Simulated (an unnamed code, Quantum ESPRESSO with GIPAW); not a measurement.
# From a field gradient to a quadrupolar line: 11B in CsBe2BO3F2

A plane-wave PAW calculation (PBEsol, the unnamed code) gives this electric field gradient, in 10²¹ V/m² and Cartesian axes, at one B site of CsBe2BO3F2 (atom 7; BO3; site symmetry 32):

```
     -1.2266        0.0000        0.0000
      0.0000       -1.2266        0.0000
      0.0000        0.0000        2.4531
```

11B has spin 3/2, Q = 0.04059 barn and |γ|/2π = 13.6630 MHz/T. The cell is the R32 form of a database entry, atoms relaxed, static and at 0 K, with no spin-orbit coupling beside its heavy atoms. The PAW files were made for PBE.

**Task.** Find C_Q, η_Q and ν_Q, and the shift and width of the central transition under fast MAS at 18.8 T and 20 T.

1. The tensor is symmetric and traceless. Its eigenvalues, ordered by size, are V_xx = -1.2266, V_yy = -1.2266 and V_zz = 2.4531.

2. η_Q = (V_xx − V_yy)/V_zz = 0.000.

3. C_Q = eQV_zz/h. One unit of 10²¹ V/m² with one barn gives 24.18 MHz, so C_Q = 24.18 × 0.04059 × 2.4531 = 2.408 MHz. A spectrum shows its size, not its sign.

4. ν_Q = 3C_Q/[2I(2I−1)] = 1.204 MHz in size, and P_Q = |C_Q|√(1 + η²/3) = 2.408 MHz.

5. The resonances lie at ν0 = 256.86 and 273.26 MHz, so ν_Q/ν0 is 0.005 at most and second order holds. The centre of gravity moves by δ_Q = −(3/40)(P_Q/ν0)² F × 10⁶ ppm, with F = [I(I+1) − 3/4]/[I²(2I−1)²] = 0.3333: -2.20 ppm at 18.8 T and -1.94 ppm at 20 T.

6. Summing the second-order term over orientations gives a full width of 4.71 ppm (1.2 kHz) and 4.16 ppm (1.1 kHz). In ppm both fall as 1/B²: (18.8/20)² = 0.884. The spinning rate must pass the static width for this shape to show cleanly.

The run (unnamed code, SCF and fields at the nuclei, PBEsol, CsBe2BO3F2, 9 atoms, k-mesh 5×5×5, cutoff 420 eV) took 4.5 s on 4 threads of Arm Neoverse V1, shared host.

[Banner, clock, file and message-heading lines were taken out of the pw.x and gipaw.x logs.]

[Logs are printed without paths, hosts, clocks, repeated set-up lines and the standing remarks that a program may print on its own settings, such as how far it seeks lower states.]

[Hosts, paths, dates, database ids (printed as entryN), source tags and the programs' standing remarks are cut or masked in the printed files.]

[This study's Quantum ESPRESSO runs used a patched development version (8.0dev).]
